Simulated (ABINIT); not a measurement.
Entries from a set of simulations; values are calculated unless marked as measured.

**HfPbO3 (Pm-3m): zone-centre phonons**

It takes space group Pm-3m (No. 221, cubic). The conventional cell has a = 4.064 Å, b = 4.064 Å, c = 4.064 Å, α = 90.00°, β = 90.00°, γ = 90.00°. Hf has 6 O at 2.03 Å nearest. Pb has 12 O at 2.87 Å nearest. O has 2 Hf at 2.03 Å nearest. Farther neighbours and most contacts between anions are not listed.

```
Hf Pb O
1.0
     4.06355    0.00000    0.00000
     0.00000    4.06355    0.00000
     0.00000    0.00000    4.06355
Hf Pb O
1 1 3
Cartesian
  2.0318 2.0318 2.0318
  0.0000 0.0000 0.0000
  0.0000 2.0318 2.0318
  2.0318 0.0000 2.0318
  2.0318 2.0318 0.0000
```

```
method                                                                 : DFT LDA, scalar-relativistic, plane waves, PseudoDojo norm-conserving pseudopotentials
program                                                                : ABINIT 10.8.3
settings of one run                                                    : cutoff 36 Ha, 6×6×6 k-mesh, nonlocal form spherical harmonics, fixed occupations, q point (0, 0, 0), field response on, tolvrs 1.00e-10
notes                                                                  : These are harmonic frequencies at zero temperature: anharmonic shifts and linewidths and thermal expansion are left out. Spin-orbit coupling is left out, which can matter for the heavy elements here. The structure comes from a database and need not be the phase that is stable at ambient conditions.
space group after relaxation                                           : Pm-3m
volume per atom                                                        : 13.4 Å³
highest optical zone-centre mode (no LO-TO term)                       : 595.9 cm⁻¹
lowest optical zone-centre mode                                        : -119.8 cm⁻¹
highest mode moved by the LO-TO term                                   : 705.9 cm⁻¹
mean high-frequency dielectric constant                                : 6.69
largest Born charge in size (third of the trace)                       : 5.70 e
imaginary optical modes at the zone centre (no q mesh in this session) : yes
```

At the LDA level the optical modes of HfPbO3 (Pm-3m) at the zone centre (no LO-TO term) run from 120i to 596 cm⁻¹, so the structure is a saddle point, with 3 modes beyond 10i cm⁻¹ there. The base run prints -0.85 GPa, mostly the error of a finite basis; the relaxation, with a smoothed and higher cutoff, had brought the cell to rest.

Wall times in the study that this comes from, which may hold more runs than are used here (ABINIT, LDA, HfPbO3, 5 atoms), on shared hosts:

| run | k-mesh | cutoff | hardware | wall time |
| --- | --- | --- | --- | --- |
| single point | 4×4×4 | 36 Ha | 4 MPI ranks of Arm Neoverse V2 | 20 s |
| relax cell and atoms | 6×6×6 | 44 Ha | 4 MPI ranks of Arm Neoverse V2 | 3.5 min |
| single point | 6×6×6 | 36 Ha | 4 MPI ranks of Arm Neoverse V2 | 36 s |
| non-self-consistent bands | 6×6×6 | 36 Ha | 4 MPI ranks of Arm Neoverse V2 | 25 s |
| zone-centre linear response | 6×6×6 | 36 Ha | 4 MPI ranks of Arm Neoverse V2 | 14 min |
| zone-centre analysis | 6×6×6 | 36 Ha | 1 thread of Arm Neoverse V2 | 0.52 s |

Each time is that of one step. Some steps read the files of earlier runs, which need not all be listed here.

[Host names and launcher messages were left out of these logs when they were recorded.]

[Logs are printed without paths, hosts, clocks, repeated set-up lines and the standing remarks that a program may print on its own settings, such as how far it seeks lower states.]

[Hosts, paths, dates, database ids (printed as entryN), source tags and the programs' standing remarks are cut or masked in the printed files.]
